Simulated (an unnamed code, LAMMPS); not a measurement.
# Structural relaxation of a frame of liquid aqueous FeCl2 from 298 K (333 atoms)

Aim: bring a frame of liquid aqueous FeCl2 from 298 K (333 atoms) to a nearby minimum of the energy and see what moves.

Calculated with the unnamed code; Kohn-Sham DFT, PBE, PAW (set soft_2), plane waves.

## 1. Set-up

The cell holds 333 atoms: 109 O, 218 H, 2 Fe and 4 Cl. Cell: a = 14.936 Å, b = 14.936 Å, c = 14.936 Å, α = 90.0°, β = 90.0°, γ = 90.0°. 109 H2O, 2 Fe2+, 4 Cl- placed at random, at 1.1 g/cm³; overlaps pushed apart, then 10 ps at 398 K with divalent ions of Li, Roberts, Chakravorty and Merz (J. Chem. Theory Comput. 9, 2733 (2013)); Joung-Cheatham ions (J. Phys. Chem. B 112, 9020 (2008)); SPC/E water (Berendsen, Grigera and Straatsma, J. Phys. Chem. 91, 6269 (1987)). Snapshot after 20 ps at 298 K and fixed volume.

Limits known from the start: The network of contacts between molecules at the start is that of the classical potential that made the cell. The functional has no dispersion term, which matters for the binding between molecules or layers. The density was typed from a rule of thumb and may lie off the real one at this temperature. Without a Hubbard term or exact exchange, open shells on Fe are likely too delocalised. The Brillouin zone is sampled at Γ only, in a cell whose shortest periodic width is 15 Å.

## 2. Single point at the start

A single point comes first, to see the forces before anything moves.

Contents of input.yaml:

```yaml
crystal:
  lattice:
    - [14.9357, 0.0, 0.0]
    - [0.0, 14.9357, 0.0]
    - [0.0, 0.0, 14.9357]
  atoms:
    - { symbol: O, position: [0.65033, 0.76536, 0.39842] }
    - { symbol: H, position: [0.6495, 0.73271, 0.45686] }
    - { symbol: H, position: [0.67608, 0.82651, 0.40738] }
    - { symbol: O, position: [0.202, 0.25478, 0.53344] }
    [... 323 atom lines left out ...]
    - { symbol: Fe, position: [0.3767, 0.8101, 0.4495], spin: 4.0 }
    - { symbol: Fe, position: [0.34929, 0.98638, 0.85363], spin: 4.0 }
    - { symbol: Cl, position: [0.30382, 0.52223, 0.31163] }
    - { symbol: Cl, position: [0.57608, 0.8575, 0.66848] }
    - { symbol: Cl, position: [0.09085, 0.94767, 0.60871] }
    - { symbol: Cl, position: [0.02921, 0.69772, 0.38296] }
magnetization:
  spin_polarized: true
kpoints:
  mp_grid: { grid: [1, 1, 1] }
hamiltonian:
  xc: pbe
scf:
  occupations: { method: fermi_dirac, width: 0.025 }
  lower_state_search: "off"
output:
  forces: true
```

The run is started by

```console
$ dft run input.yaml --threads 8 --pin off --max-ram 15872MiB --backend cpu --events-out ev --progress --plain --runs-dir out
```

Run time: 4.3 min. Hardware: 8 threads of Intel Xeon at 2.70GHz, shared host; peak memory 10 GiB.

Read from the output:

| Property | Result |
| --- | --- |
| free energy | -78637.0862 eV |
| free energy per atom | -236.1474 eV/atom |
| SCF cycles | 35 |
| r.m.s. force component | 0.5251 eV/Å |
| longest force | 1.918 eV/Å |
| Fermi energy | 1.999 eV |
| total moment | 8.024 μB |
| absolute moment | 8.148 μB |

The r.m.s. force component of 0.53 eV/Å sets the starting point.

Neighbours are counted within 1.21 Å (H-O), 2.52 Å (O-Fe).

Length of the force by element and coordination:

```tsv
element	coordination	atoms	mean length of the force (eV/Å)	spread	least	most
Cl	all	4	0.417	0.183	0.196	0.698
Fe	all	2	0.565	0.184	0.381	0.749
H	all	218	0.885	0.297	0.073	1.58
O	all	109	0.791	0.381	0.163	1.92
O	2	97	0.706	0.284	0.163	1.50
O	3	12	1.48	0.370	0.86	1.92
```

## 3. Relaxation

With the cell held, the atoms are moved downhill towards a nearby minimum.

Changes to input.yaml since step 2:

```diff
@@ -18 +18,4 @@
   forces: true
+relax:
+  f_tol: 0.05
+  max_steps: 70
```

Run time: 76 min. Hardware: 8 threads; peak memory 10 GiB.

Step by step (22 of 70):

```tsv
step	energy less that of the first step (eV)	largest force component (eV/Å)
1	0.0000	1.6171
4	-13.2143	1.9028
8	-16.4443	0.4719
11	-17.2376	1.7691
14	-17.7869	0.4218
17	-18.1728	0.8192
21	-18.6539	0.6540
24	-18.9533	0.1852
27	-19.1000	0.4194
31	-19.1835	0.3682
34	-19.2523	0.5977
37	-19.3647	0.3393
40	-19.4478	0.4138
44	-19.5072	0.1902
47	-19.5592	0.1651
50	-19.6339	0.5924
54	-19.7365	0.5932
57	-19.7732	0.3879
60	-19.8118	0.1274
63	-19.8369	0.1408
67	-19.8602	0.2082
70	-19.8656	0.0185
```

The atoms that moved most (Å):

```tsv
atom	dx	dy	dz	length
H95	-0.704	2.252	1.135	2.618
H245	-1.611	-1.413	1.021	2.374
H297	1.304	1.224	1.396	2.269
H299	1.682	1.311	0.095	2.135
H290	0.821	1.952	-0.258	2.133
O298	1.453	1.372	-0.332	2.026
H291	-0.414	1.807	0.362	1.889
H102	-0.032	-1.505	-1.048	1.834
```

The relaxation changed the energy by -59.7 meV/atom, and atoms moved by 0.92 Å r.m.s., 2.6 Å at most.

## 4. Structure statistics after relaxation

Bonds before and after, by the cutoffs listed below:

```tsv
pair	bonds before	bonds after	mean before (Å)	mean after (Å)	spread before (Å)	spread after (Å)
H-O	218	218	1.000	0.994	0.000	0.009
O-Fe	12	12	2.035	2.158	0.038	0.061
```

Density 1.10 g/cm³, 10.01 Å³ an atom.

g(r), total and by pair (bins of 0.2 Å):

```tsv
r (Å)	total	H-H	H-O	H-Cl	H-Fe	O-O	O-Cl
0.90	4.35	0.00	10.15	0.00	0.00	0.00	0.00
1.10	1.02	0.00	2.39	0.00	0.00	0.00	0.00
1.30	0.00	0.00	0.00	0.00	0.00	0.00	0.00
1.50	0.84	1.89	0.09	0.00	0.00	0.00	0.00
1.70	1.34	0.55	2.58	0.00	0.00	0.00	0.00
1.90	0.32	0.03	0.71	0.00	0.00	0.00	0.00
2.10	0.73	1.39	0.09	3.64	0.00	0.00	0.00
2.30	0.91	1.97	0.02	2.35	0.00	0.00	0.00
2.50	0.41	0.89	0.01	0.48	0.00	0.13	0.00
2.70	0.78	0.43	0.10	0.20	5.67	4.75	0.00
2.90	0.65	0.59	0.64	0.00	3.72	0.92	0.00
3.10	1.09	0.50	1.85	0.16	0.00	0.49	3.75
3.30	1.08	0.82	1.58	0.28	0.00	0.25	2.30
3.50	1.16	1.17	1.31	1.62	0.50	0.51	0.49
3.70	1.16	1.29	1.14	2.13	0.44	0.74	0.23
3.90	1.14	1.29	1.03	1.09	0.00	1.18	0.20
4.10	1.02	1.08	0.90	0.99	0.18	1.30	1.09
4.30	1.12	1.10	0.98	1.15	1.00	1.60	1.98
4.50	1.03	1.08	0.94	0.75	1.23	1.23	0.89
4.70	1.00	1.00	0.95	0.62	1.52	1.19	1.64
4.90	0.99	0.91	1.05	0.82	1.54	1.04	0.89
5.10	1.00	0.91	1.08	1.05	1.76	0.99	1.05
5.30	0.97	0.97	1.04	0.65	1.20	0.71	1.08
5.50	1.00	1.02	1.04	1.56	0.90	0.73	0.41
5.70	0.96	0.99	0.97	0.98	0.37	0.86	0.56
5.90	0.93	1.02	0.89	0.83	0.86	0.79	0.79
6.10	0.96	0.92	0.97	1.31	1.05	1.02	1.31
6.30	0.97	1.00	0.89	0.92	1.07	1.10	1.46
```

Bonds by pair of elements; cutoffs follow the first minimum of g(r), held within bounds set by covalent radii, and pairs that aren't listed don't count as bonded:

```tsv
pair A-B	cutoff (Å)	bonds	mean length (Å)	spread (Å)	shortest (Å)	B about A	A about B
H-O	1.21	218	0.994	0.009	0.97	1	2
O-Fe	2.62	12	2.16	0.061	2.07	0.11	6
```

How many atoms have how many bonded neighbours:

```tsv
element	mean	0	1	2	3	6
Cl	0	4	0	0	0	0
Fe	6	0	0	0	0	2
H	1	0	218	0	0	0
O	2.11	0	0	97	12	0
```

Bond angles (no mean is given where the spread exceeds 20°):

```tsv
angle	count	mean (°)	spread (°)
H-O-H	109	105	2.5
O-Fe-O	30	-	-
Fe-O-H	24	120	6.9
```

Hydrogen bonds between water molecules (O–O under 3.5 Å, H–O···O angle under 30°):

```tsv
hydrogen bonds to other water	molecules
0	1
1	2
2	8
3	29
4	68
5	1
```

First shells of the ions:

```tsv
ion	count	shell	mean number
Cl	4	H within 2.9 A	5.5
```

Bond length by coordination (bonds to H left out):

```tsv
element	coordination	atoms	mean bond length (Å)
O	3	12	2.16
```

By these cutoffs all Fe atoms have 6, all H atoms have 1 and 89 % of O atoms have 2 bonded neighbours. The H-O-H angle averages 105° with a spread of 2°. The 109 water molecules hold 3.5 hydrogen bonds each to other water on average, with a mean O–O distance of 2.74 Å. Ion shells in this frame: Cl 5.5 (H within 2.9 Å).

## 5. Single point at the relaxed geometry

One more single point at the end of the walk gives the fuller output and checks the residual forces.

Contents of input.yaml:

```yaml
crystal:
  lattice:
    - [14.9357, 0.0, 0.0]
    - [0.0, 14.9357, 0.0]
    - [0.0, 0.0, 14.9357]
  atoms:
    - { symbol: O, position: [0.64537, 0.76482, 0.38532] }
    - { symbol: H, position: [0.64068, 0.72846, 0.44055] }
    - { symbol: H, position: [0.68439, 0.81646, 0.40171] }
    - { symbol: O, position: [0.20946, 0.26962, 0.56599] }
    [... 323 atom lines left out ...]
    - { symbol: Fe, position: [0.36673, 0.80483, 0.45121], spin: 4.0 }
    - { symbol: Fe, position: [0.29933, 0.94787, 0.8606], spin: 4.0 }
    - { symbol: Cl, position: [0.36746, 0.54053, 0.26718] }
    - { symbol: Cl, position: [0.60001, 0.83435, 0.68559] }
    - { symbol: Cl, position: [0.02809, 0.98411, 0.57923] }
    - { symbol: Cl, position: [0.08943, 0.67345, 0.36573] }
magnetization:
  spin_polarized: true
kpoints:
  mp_grid: { grid: [1, 1, 1] }
hamiltonian:
  xc: pbe
scf:
  occupations: { method: fermi_dirac, width: 0.025 }
  lower_state_search: "off"
output:
  forces: true
  stress: true
  populations: true
  dos:
    method: { smearing: { sigma: 0.15 } }
    de: 0.1
    projected: { site_lists: { Cl: [Cl], Fe: [Fe], H: [H], O: [O] } }
  eigenvalues: true
  write_density: true
  write_potential: true
  volumetric_format: npy
```

Run time: 4.3 min. Hardware: 8 threads; peak memory 10 GiB.

The program notes that the exchange-correlation potential is rough where the density is thin.

Numbers from this run:

| Quantity | Value |
| --- | --- |
| free energy | -78656.9517 eV |
| free energy per atom | -236.2071 eV/atom |
| SCF cycles | 39 |
| pressure | 0.3485 GPa |
| r.m.s. force component | 0.00297 eV/Å |
| longest force | 0.02893 eV/Å |
| Fermi energy | 1.341 eV |
| gap (highest filled to lowest empty level) | 0.4481 eV |
| total moment | 8 μB |
| absolute moment | 8.122 μB |
| spilling of the projection | 0.0102 |

Löwdin charges by element and coordination (they lack the spilled electrons, 0.029 e an atom on average):

```tsv
element	coordination	atoms	mean charge (e)	spread	least	most
Cl	all	4	-0.553	0.015	-0.579	-0.543
Fe	all	2	1.28	0	1.28	1.28
H	all	218	0.385	0.0087	0.365	0.417
O	all	109	-0.687	0.0162	-0.740	-0.654
O	2	97	-0.683	0.0131	-0.740	-0.654
O	3	12	-0.714	0.0115	-0.729	-0.693
```

Magnetic moments by element and coordination:

```tsv
element	coordination	atoms	mean moment (μB)	spread	least	most
Cl	all	4	5.0e-4	3.0e-4	1.0e-4	9.0e-4
Fe	all	2	3.39	0.001	3.39	3.39
H	all	218	1.0e-4	3.0e-4	0	0.0018
O	all	109	0.002	0.0054	0	0.0228
O	2	97	1.0e-4	2.0e-4	0	9.0e-4
O	3	12	0.0171	0.0025	0.0135	0.0228
```

Density of states as counts of states in windows of 1 eV (from the Fermi level), total and the larger projections:

```tsv
from (eV)	to (eV)	total up	total down	O p	H s	O s
-10	-9	53.8	54.4	75.8	30.7	0.2
-9	-8	6.3	5.4	8.6	1.3	0.9
-8	-7	39.1	39.3	60.0	8.2	8.0
-7	-6	40.5	40.9	67.0	5.2	7.6
-6	-5	30.8	28.7	52.3	1.6	3.5
-5	-4	97.6	99.6	182.5	1.2	0.3
-4	-3	19.8	16.2	21.9	0.3	0.1
-3	-2	3.8	0.0	0.7	0.0	0.1
-2	-1	2.2	0.0	0.5	0.0	0.1
-1	0	0.0	2.0	0.0	0.0	0.0
0	1	0.0	4.0	0.2	0.0	0.0
1	2	1.5	4.6	0.4	1.9	0.8
2	3	9.2	9.9	1.2	10.3	3.3
3	4	16.1	16.2	2.2	16.3	4.7
4	5	25.2	25.0	3.1	18.9	4.4
```

Between -26 and -10 eV lie 336 more states.

The levels nearest the highest filled one (over half full), pooled over k-points and spins:

```tsv
level less the highest filled one (eV)	occupation
-1.94	1
-1.89	1
-1.68	1
-1.54	1
-0.0426	1
0	1
0.448	0
0.563	0
0.569	0
0.589	0
1.43	0
1.44	0
```

Mean Löwdin charges: Cl -0.55, Fe +1.28, H +0.39, O -0.69 e (they miss 1.0 % of the electrons, so they add up to more than the cell's charge). The cell holds a total moment of 8.00 μB; no search proves this magnetic order the lowest.

## 6. Outcome

| Quantity | Value |
| --- | --- |
| energy change in the relaxation | -59.66 meV/atom |
| r.m.s. displacement | 0.921 Å |
| largest displacement | 2.618 Å |
| free energy per atom | -236.2071 eV/atom |
| pressure | 0.3485 GPa |
| r.m.s. force component | 0.00297 eV/Å |
| gap (highest filled to lowest empty level) | 0.4481 eV |
| wall time of the 3 DFT runs | 85 min |

What this shows: Relaxation lowers the energy by 59.7 meV/atom and moves atoms by 0.92 Å r.m.s.; the r.m.s. force component goes from 0.53 to 0.0030 eV/Å. By the final cutoffs no bond was broken or made. From the first step to the last the energy fell by 19.866 eV, and the largest move was 2.62 Å (H95). The O-Fe bonds change most in mean length: from 2.035 Å (spread 0.038) to 2.158 Å (spread 0.061). By these cutoffs all Fe atoms have 6, all H atoms have 1 and 89 % of O atoms have 2 bonded neighbours. The 109 water molecules hold 3.5 hydrogen bonds each to other water on average, with a mean O–O distance of 2.74 Å. The highest filled and lowest empty levels differ by 0.448 eV (at Γ alone); a semilocal functional tends to put such gaps too low. In a disordered cell it changes from sample to sample and from frame to frame. The cell holds a total moment of 8.00 μB; no search proves this magnetic order the lowest.

**Limits.** In the spin-polarised runs the search for a state of lower energy was switched off. The network of contacts between molecules at the start is that of the classical potential that made the cell; in DFT atoms moved by 0.92 Å r.m.s. The run was spin polarised, started with 2 parallel moments, ending at 8.0 μB in the cell; that starting order needn't be the real material's, and it bears on forces, charges and levels. With open d shells in the cell, the gap can be one between d levels of these ions, not the gap of the host.

[Logs are printed without paths, hosts, clocks, repeated set-up lines and the standing remarks that a program may print on its own settings, such as how far it seeks lower states.]

[Hosts, paths, dates, database ids (printed as entryN), source tags and the programs' standing remarks are cut or masked in the printed files.]
